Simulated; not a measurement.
# CoGe: which magnetic order is lowest

A self-consistent run ends on one state, which hangs on the start. Several orders of CoGe are therefore started and their energies compared.

Main program and level: unnamed code; PBE; plane-wave spin-polarised DFT, collinear, PAW, self-consistent single point; PAW set soft_1.

## Step 1: The structure

It takes space group P2_13 (No. 198, cubic). The conventional cell has a = 4.579 Å, b = 4.579 Å, c = 4.579 Å, α = 90.00°, β = 90.00°, γ = 90.00°. Nearest to Co lie 7 Ge at 2.36 to 2.57 Å. Nearest to Ge lie 7 Co at 2.36 to 2.57 Å. Farther neighbours are not listed.

## Step 2: Start 1: ferro ++++

The first start has every moment pointing the same way.

The input, input.yaml:

```yaml
crystal:
  lattice:
    - [4.57947466, 0.0, 0.0]
    - [0.0, 4.57947466, 0.0]
    - [0.0, 0.0, 4.57947466]
  atoms:
    - { symbol: Co, position: [0.13683062, 0.13683062, 0.13683062], spin: 2.0 }
    - { symbol: Co, position: [0.36316938, 0.86316938, 0.63683062], spin: 2.0 }
    - { symbol: Co, position: [0.63683062, 0.36316938, 0.86316938], spin: 2.0 }
    - { symbol: Co, position: [0.86316938, 0.63683062, 0.36316938], spin: 2.0 }
    - { symbol: Ge, position: [0.83980821, 0.83980821, 0.83980821] }
    - { symbol: Ge, position: [0.66019179, 0.16019179, 0.33980821] }
    - { symbol: Ge, position: [0.33980821, 0.66019179, 0.16019179] }
    - { symbol: Ge, position: [0.16019179, 0.33980821, 0.66019179] }
magnetization:
  spin_polarized: true
kpoints:
  mp_grid: { grid: [8, 8, 8] }
hamiltonian:
  xc: pbe
  pseudopotentials: { kind: paw, paw: { folder: soft_1 } }
scf:
  occupations: { method: fermi_dirac, width: 0.05 }
  lower_state_search: "off"
checkpoint:
  write: ground.run
  compress: false
  write_wavefunctions: false
  write_every: 100000
```

Command:

```bash
> dft run input.yaml --threads 4 --pin off --max-ram 15360MiB --backend cpu --events-out ev --progress --plain --runs-dir out
```

Numbers of over 12 decimals in the logs are rounded to 6 here.

The log of the run:

```text
Engine: dft, aarch64-unknown-linux-gnu
Pseudopotentials: kind: paw
Pseudopotential: Co, paw, valence charge 17, recommended cutoff 420 eV (normal), soft_1/Co.paw
Pseudopotential: Ge, paw, valence charge 14, recommended cutoff 420 eV (normal), soft_1/Ge.paw
Functional definition: PBE
  parameter kappa = 0.804
  parameter beta = 0.066725
  exchange = pbe_x(kappa = kappa, mu = beta*pi^2/3)
  correlation = pbe_c(beta = beta)
Crystal: 8 atoms, lattice volume = 96.039 Å³
Basis set: ecut = 420 eV, 1863 PW (Γ)
Bands: 80, of which v1, the nominal top of the filled ones, is band 62 counted from 1 (61 counted from 0)
Symmetry: 12 space group operations
Space group: P213 (ITA 198), of the structure as read, at distance tolerance 4.6e-5 Å
Magnetic group: BNS 198.9 (UNI 1511), of the structure as read, at distance tolerance 4.6e-5 Å
k-points: 45 of 512 (time reversal used)
Non-local potential: Co, projectors of the file, l = 0: 3, l = 1: 2, l = 2: 3, l = 3: 1
Non-local potential: Ge, projectors of the file, l = 0: 2, l = 1: 2, l = 2: 3, l = 3: 1
PAW form: soft (Blöchl's): semilocal exchange-correlation on the pseudo side does not see the compensation charge
PAW one-centre angular grid: Co, 590 points (default); XC on 64 Gauss nodes
PAW one-centre angular grid: Ge, 590 points (default); XC on 64 Gauss nodes
Initial density: superposition of atomic densities (chi_scale 0.1, normalization cell)
Starting moments: Σ|m| = 8 μB on 4 of 8 sites
Initial wavefunctions: pseudopotential atomic-orbital guess
Functional: x = pbe(κ = 0.804, μ = 0.219515), c = pbe(β = 0.066725)
SCF iter   1: F=—  HF=-37686.662456 eV  |F-HF|=—  |Δ(HF+E_count)|=         —  Δρ=1.80e-1 (↑4.80e-2 ↓1.80e-1)  dr2=2.01e1  dr2_m=1.02e1  M=2.083 μB ∫|m|=3.251 μB  β_m=0.30  ethr=3.10e-3  ⟨swp⟩=5.2  Hψ=23345  notcnv=0  defer=51
preconditioner: auto → Kerker (q_TF=auto, 2.847 Å⁻¹)  [metal: Δε(μ)=0.005 eV  Ē_g=17.826 eV  σ=0.050 eV  W_gap=0.03  n_scr=32 (ndim 8)  ℏωp=36.3 eV  f_vac=0.000  D(μ)=5.82/eV (n_scr^D=56)]
spin=Collinear: Kerker preconditioning applied to the charge; magnetization (m = ρ↑ − ρ↓) channel mixes plain (no charge-response kernel on spin).
SCF iter   2: F=—  HF=-37685.827198 eV  |F-HF|=—  |Δ(HF+E_count)|=   8.35e-1  Δρ=7.46e-2 (↑7.46e-2 ↓7.44e-2)  dr2=1.72e0  dr2_m=4.59e0  M=2.314 μB ∫|m|=3.358 μB  β_m=0.30  ethr=3.10e-3  ⟨swp⟩=3.0  Hψ=11368  notcnv=0  defer=811
SCF iter   3: F=—  HF=-37685.806954 eV  |F-HF|=—  |Δ(HF+E_count)|=   2.02e-2  Δρ=7.53e-2 (↑5.03e-2 ↓7.53e-2)  dr2=2.06e0  dr2_m=3.29e0  M=1.926 μB ∫|m|=2.933 μB  β_m=0.30  ethr=1.39e-3  ⟨swp⟩=2.2  Hψ=9415  notcnv=0  defer=762
SCF iter   4: F=—  HF=-37685.447202 eV  |F-HF|=—  |Δ(HF+E_count)|=   3.60e-1  Δρ=5.83e-2 (↑5.83e-2 ↓2.67e-2)  dr2=7.28e-1  dr2_m=1.56e0  M=2.047 μB ∫|m|=2.933 μB  β_m=0.30  ethr=1.39e-3  ⟨swp⟩=2.9  Hψ=9910  notcnv=0  defer=762
SCF iter   5: F=—  HF=-37685.611408 eV  |F-HF|=—  |Δ(HF+E_count)|=   1.64e-1  Δρ=4.47e-2 (↑4.47e-2 ↓3.03e-2)  dr2=1.41e-1  dr2_m=1.23e0  M=1.767 μB ∫|m|=2.611 μB  β_m=0.30  ethr=5.87e-4  ⟨swp⟩=2.1  Hψ=9055  notcnv=0  defer=749
SCF iter   6: F=—  HF=-37685.722073 eV  |F-HF|=—  |Δ(HF+E_count)|=   1.11e-1  Δρ=3.52e-2 (↑3.52e-2 ↓3.05e-2)  dr2=3.00e-2  dr2_m=9.50e-1  M=1.532 μB ∫|m|=2.337 μB  β_m=0.30  ethr=1.14e-4  ⟨swp⟩=2.3  Hψ=9386  notcnv=0  defer=749
SCF iter   7: F=—  HF=-37685.785857 eV  |F-HF|=—  |Δ(HF+E_count)|=   6.38e-2  Δρ=3.10e-2 (↑3.07e-2 ↓3.10e-2)  dr2=1.49e-3  dr2_m=8.39e-1  M=1.249 μB ∫|m|=2.029 μB  β_m=0.30  ethr=2.42e-5  ⟨swp⟩=2.5  Hψ=10109  notcnv=0  defer=749
Mixer restart at iter 7: flushing history
spin-set hold released at iteration 7 (site moments contracting): the magnetisation degrees of freedom join the quasi-Newton model from the next iteration; the mixer history was flushed
SCF iter   8: F=—  HF=-37685.843223 eV  |F-HF|=—  |Δ(HF+E_count)|=   5.74e-2  Δρ=2.85e-2 (↑2.77e-2 ↓2.85e-2)  dr2=2.00e-3  dr2_m=6.93e-1  M=1.032 μB ∫|m|=1.767 μB  β_m=0.23  ethr=1.20e-6  ⟨swp⟩=2.0  Hψ=12272  notcnv=0  defer=749
SCF iter   9: F=—  HF=-37685.992358 eV  |F-HF|=—  |Δ(HF+E_count)|=   1.49e-1  Δρ=1.70e-2 (↑1.70e-2 ↓1.67e-2)  dr2=8.68e-4  dr2_m=2.50e-1  M=0.439 μB ∫|m|=0.923 μB  β_m=0.55  ethr=1.20e-6  ⟨swp⟩=3.0  Hψ=14114  notcnv=0  defer=749
[...]
SCF iter  12: F=—  HF=-37686.065218 eV  |F-HF|=—  |Δ(HF+E_count)|=   2.87e-4  Δρ=1.81e-3 (↑2.39e-4 ↓1.81e-3)  dr2=1.78e-3  dr2_m=8.03e-4  M=0.024 μB ∫|m|=0.057 μB  β_m=0.63  ethr=7.00e-7  ⟨swp⟩=2.0  Hψ=12192  notcnv=0  defer=742
SCF iter  13: F=—  HF=-37686.065169 eV  |F-HF|=—  |Δ(HF+E_count)|=   4.94e-5  Δρ=5.27e-4 (↑3.10e-4 ↓5.27e-4)  dr2=2.46e-5  dr2_m=1.52e-4  M=0.011 μB ∫|m|=0.026 μB  β_m=0.67  ethr=7.00e-7  ⟨swp⟩=2.0  Hψ=9823  notcnv=0  defer=742
SCF iter  14: F=—  HF=-37686.065228 eV  |F-HF|=—  |Δ(HF+E_count)|=   5.96e-5  Δρ=2.06e-4 (↑3.69e-5 ↓2.06e-4)  dr2=2.26e-5  dr2_m=1.03e-5  M=0.003 μB ∫|m|=0.007 μB  β_m=0.84  ethr=1.98e-8  ⟨swp⟩=2.0  Hψ=10037  notcnv=0  defer=742
SCF iter  15: F=—  HF=-37686.065233 eV  |F-HF|=—  |Δ(HF+E_count)|=   4.86e-6  Δρ=9.60e-5 (↑2.46e-5 ↓9.60e-5)  dr2=3.48e-6  dr2_m=3.05e-6  M=0.001 μB ∫|m|=0.003 μB  β_m=0.78  ethr=1.82e-8  ⟨swp⟩=2.0  Hψ=9330  notcnv=0  defer=742
SCF iter  16: F=—  HF=-37686.065233 eV  |F-HF|=—  |Δ(HF+E_count)|=   3.21e-7  Δρ=1.87e-5 (↑1.87e-5 ↓1.77e-5)  dr2=2.56e-8  dr2_m=2.83e-7  M=0.000 μB ∫|m|=0.001 μB  β_m=0.73  ethr=8.06e-11  ⟨swp⟩=2.0  Hψ=22405  notcnv=0
iter 17 did not close the SCF: its close was put off for a magnetic moment that had not settled (scf_convergence_deferred on its scf_iter line)
SCF iter  17: F=-37686.065233 eV  HF=-37686.065233 eV  |F-HF|=4.37e-8  |Δ(HF+E_count)|=   8.90e-8  Δρ=5.77e-6 (↑3.45e-6 ↓5.77e-6)  dr2=6.42e-8  dr2_m=2.12e-9  M=-0.000 μB ∫|m|=0.000 μB  β_m=0.86  ethr=2.06e-11  ⟨swp⟩=3.0  Hψ=17322  notcnv=0
iter 18 did not close the SCF: its close was put off for a magnetic moment that had not settled (scf_convergence_deferred on its scf_iter line)
SCF iter  18: F=-37686.065233 eV  HF=-37686.065233 eV  |F-HF|=2.74e-9  |Δ(HF+E_count)|=   2.17e-9  Δρ=1.42e-6 (↑6.84e-7 ↓1.42e-6)  dr2=3.30e-9  dr2_m=5.49e-10  M=-0.000 μB ∫|m|=0.000 μB  β_m=0.93  ethr=2.06e-11  ⟨swp⟩=1.0  Hψ=16381  notcnv=0
SCF iter  19: F=-37686.065233 eV  HF=-37686.065233 eV  |F-HF|=1.40e-9  |Δ(HF+E_count)|=  4.37e-11  Δρ=9.18e-7 (↑9.18e-7 ↓7.23e-7)  dr2=1.70e-9  dr2_m=9.57e-12  M=-0.000 μB ∫|m|=0.000 μB  ethr=2.66e-12  ⟨swp⟩=1.0  Hψ=16331  notcnv=0
WARN: the starting moments were not kept: the SCF closed with an absolute magnetisation of 7.6e-6 μB, where they sum to 8 μB in size (4 sites). That is at most 0.1 of that sum. Measured as dr2_m measures the in/out step, that magnetisation stands 1.7e-11 eV from none, at or under the dr2_threshold of 1.0e-7 eV: it is no larger than a step whose dr2_m would equal this threshold. The system may hold no moment; this SCF [...]
SCF 1 converged in 19 iterations: F = -37686.065233 eV  dr2 = 1.70e-9
  greatest PAW one-centre occupation: 1.001 electrons in one spin orbital (limit 2), on the Co atom at site 2 (counted from 0), in its partial waves of l = 1
SCF converged after 19 iterations
Magnetization: -0.0000 μB (62.0000 up, 62.0000 down)
Absolute magnetization: 0.0000 μB (∫|ρ↑−ρ↓|, with the PAW one-centre terms)
Spin contamination: 0.0000 ħ² per cell (⟨S²⟩ above its minimum at these occupations)
Per-site moments (μB) at R_I (Å): [(-1.2529260871032203e-6, 0.971828), (-1.2529260870861744e-6, 0.971828), (-1.2529260875388171e-6, 0.971828), (-1.2529260873945295e-6, 0.971828), (1.6465003945365128e-7, 0.971828), (1.646500393815284e-7, 0.971828), (1.6465003912046592e-7, 0.971828), (1.6465003926996247e-7, 0.971828)]
Free energy (F): -37686.065233 eV
Harris-Foulkes:  -37686.065233 eV  (|F-HF|=1.40e-9)
Internal energy: -37686.045461 eV  (E = F + TS)
E sigma→0 (E₀):  -37686.055347 eV
Entropy (-TS):   -0.019772 eV (-2.472 meV/atom)
Fermi energy:    17.829171 eV
--- Per-component energies (eV) ---
  E_band       = -1120.342057
  E_kinetic    = 1567.885691
  E_local      = -17709.164479  (includes V_loc(G=0)·N_el)
  E_nonlocal   = 2638.833064
  E_hartree    = 8286.600261
  E_xc         = -662.461213
  E_vxc        = -745.265906  (∫ρ·V_xc dr)
  E_paw        = -14373.113300  (= ΣΔE_a)
  E_vpaw       = -3445.825166  (= ΣTr[D̂ρ^β])
  E_aug_tail   = -0.000068  (compensation charges beyond the density's cutoff)
  E_ewald      = -17434.625417
  E_smearing   = -0.019772  (= −TS)
  E_closure    = 0.000000  (closes the sum)
  Σ components = -37686.065233   (vs F -37686.065233, Δ=0.00e0)
```

The job ended after 31 s (4 threads of Arm Neoverse V2, shared host; peak memory 0.76 GiB; 1.9 min of CPU time).

The column dr2 measures how far the density is from self-consistency, as an energy; F and HF (Harris–Foulkes) agree once it is small.

The site moment vanishes on all atoms.

The run ends non-magnetic by the rule used here (no moment over 0.15 μB; the largest is 0.000).

## Step 3: Start 2: antiferro ++−−

Opposed moments come next; the k mesh has the same density, so that energies compare.

Changes to input.yaml since step 2:

```diff
@@ -8,4 +8,4 @@
     - { symbol: Co, position: [0.36316938, 0.86316938, 0.63683062], spin: 2.0 }
-    - { symbol: Co, position: [0.63683062, 0.36316938, 0.86316938], spin: 2.0 }
-    - { symbol: Co, position: [0.86316938, 0.63683062, 0.36316938], spin: 2.0 }
+    - { symbol: Co, position: [0.63683062, 0.36316938, 0.86316938], spin: -2.0 }
+    - { symbol: Co, position: [0.86316938, 0.63683062, 0.36316938], spin: -2.0 }
     - { symbol: Ge, position: [0.83980821, 0.83980821, 0.83980821] }
```

The log of the run:

```text
[...]
Crystal: 8 atoms, lattice volume = 96.039 Å³
Basis set: ecut = 420 eV, 1863 PW (Γ)
Bands: 80, of which v1, the nominal top of the filled ones, is band 62 counted from 1 (61 counted from 0)
Symmetry: 2 space group operations
[...]
k-points: 170 of 512 (time reversal used)
[...]
Starting moments: Σ|m| = 8 μB on 4 of 8 sites
Starting magnetic order: altermagnet, d-wave, planar spin-momentum locking; spin-degenerate planes through Γ normal to [0 1 0], [1 0 0] of the run's lattice
[...]
SCF iter   1: F=—  HF=-37687.016975 eV  |F-HF|=—  |Δ(HF+E_count)|=         —  Δρ=1.21e-1 (↑1.21e-1 ↓1.21e-1)  dr2=1.93e1  dr2_m=8.08e0  M=-0.000 μB ∫|m|=3.517 μB  β_m=0.30  ethr=3.10e-3  ⟨swp⟩=4.5  Hψ=85906  notcnv=0  defer=972
[...]
SCF iter  22: F=-37686.065233 eV  HF=-37686.065233 eV  |F-HF|=2.37e-9  |Δ(HF+E_count)|=   1.29e-9  Δρ=9.90e-7 (↑7.50e-7 ↓9.90e-7)  dr2=2.50e-9  dr2_m=4.48e-11  M=-0.000 μB ∫|m|=0.000 μB  ethr=4.43e-12  ⟨swp⟩=1.3  Hψ=67742  notcnv=0
[...]
SCF 1 converged in 22 iterations: F = -37686.065233 eV  dr2 = 2.50e-9
[...]
SCF converged after 22 iterations
Magnetization: -0.0000 μB (62.0000 up, 62.0000 down)
Absolute magnetization: 0.0000 μB (∫|ρ↑−ρ↓|, with the PAW one-centre terms)
[...]
Per-site moments (μB) at R_I (Å): [(3.2022257477396503e-6, 0.971828), (3.2022257476637388e-6, 0.971828), (-6.379435800912271e-6, 0.971828), (-6.379435801161479e-6, 0.971828), (2.1547704834010348e-7, 0.971828), (2.1547704829204953e-7, 0.971828), (1.638968476312689e-7, 0.971828), (1.6389684756569424e-7, 0.971828)]
Free energy (F): -37686.065233 eV
[...]
Internal energy: -37686.045461 eV  (E = F + TS)
E sigma→0 (E₀):  -37686.055347 eV
Entropy (-TS):   -0.019772 eV (-2.472 meV/atom)
Fermi energy:    17.829183 eV
[...]
```

Wall time 2.1 min (4 threads); peak memory 1.8 GiB; 8.3 min of CPU time.

The site moment vanishes on all atoms.

The run ends non-magnetic by the rule used here (no moment over 0.15 μB; the largest is 0.000).

## Step 4: Order 3, typed as ferri +++−

The density is converged from the given moments; the state reached depends on that start.

Changes to input.yaml since step 3:

```diff
@@ -8,3 +8,3 @@
     - { symbol: Co, position: [0.36316938, 0.86316938, 0.63683062], spin: 2.0 }
-    - { symbol: Co, position: [0.63683062, 0.36316938, 0.86316938], spin: -2.0 }
+    - { symbol: Co, position: [0.63683062, 0.36316938, 0.86316938], spin: 2.0 }
     - { symbol: Co, position: [0.86316938, 0.63683062, 0.36316938], spin: -2.0 }
```

The log of the run:

```text
[...]
Crystal: 8 atoms, lattice volume = 96.039 Å³
Basis set: ecut = 420 eV, 1863 PW (Γ)
Bands: 80, of which v1, the nominal top of the filled ones, is band 62 counted from 1 (61 counted from 0)
Symmetry: 3 space group operations
[...]
k-points: 90 of 512 (time reversal used)
[...]
Starting moments: Σ|m| = 8 μB on 4 of 8 sites
[...]
Free energy (F): -37686.065233 eV
[...]
Internal energy: -37686.045461 eV  (E = F + TS)
E sigma→0 (E₀):  -37686.055347 eV
Entropy (-TS):   -0.019772 eV (-2.472 meV/atom)
Fermi energy:    17.829183 eV
[...]
[key lines of the parts left out:]
SCF converged after 23 iterations
Magnetization: 0.0000 μB (62.0000 up, 62.0000 down)
```

Run time: 60 s. Hardware: 4 threads; peak memory 1.1 GiB.

The site moment vanishes on all atoms.

The run ends non-magnetic by the rule used here (no moment over 0.15 μB; the largest is 0.000).

## Step 5: Summary of results

```json
{"lowest state found": "non-magnetic", "starts that kept a moment": "0 of 3"}
```

None of the 3 starts keeps a moment, so these runs find no magnetism at this level; orders in larger cells may still exist. The runs' energies spread over under 0.001 meV an atom.

Caveats: Only free energies at a smearing of 0.05 eV are compared; with states at the Fermi level the differences shift at zero width. Only 1 distinct collinear end states were compared; further patterns, canted and longer-period orders are not in the ranking. The cell is a computed entry of a database, at its computed volume; whether it is the phase that this substance takes at low temperature was not checked, so the results belong to this structure alone. The program's own search for lower states was off in the run that this rests on.

[Logs and program files are shortened in this print: banners, set-up blocks, solver, clock and traceback lines can be left out without a mark of their own.]

[Logs are printed without paths, hosts, clocks, repeated set-up lines and the standing remarks that a program may print on its own settings, such as how far it seeks lower states.]

[Hosts, paths, dates, database ids (printed as entryN), source tags and the programs' standing remarks are cut or masked in the printed files.]

[Where a cell is said to come from a database of computed structures, the database is the Materials Project.]
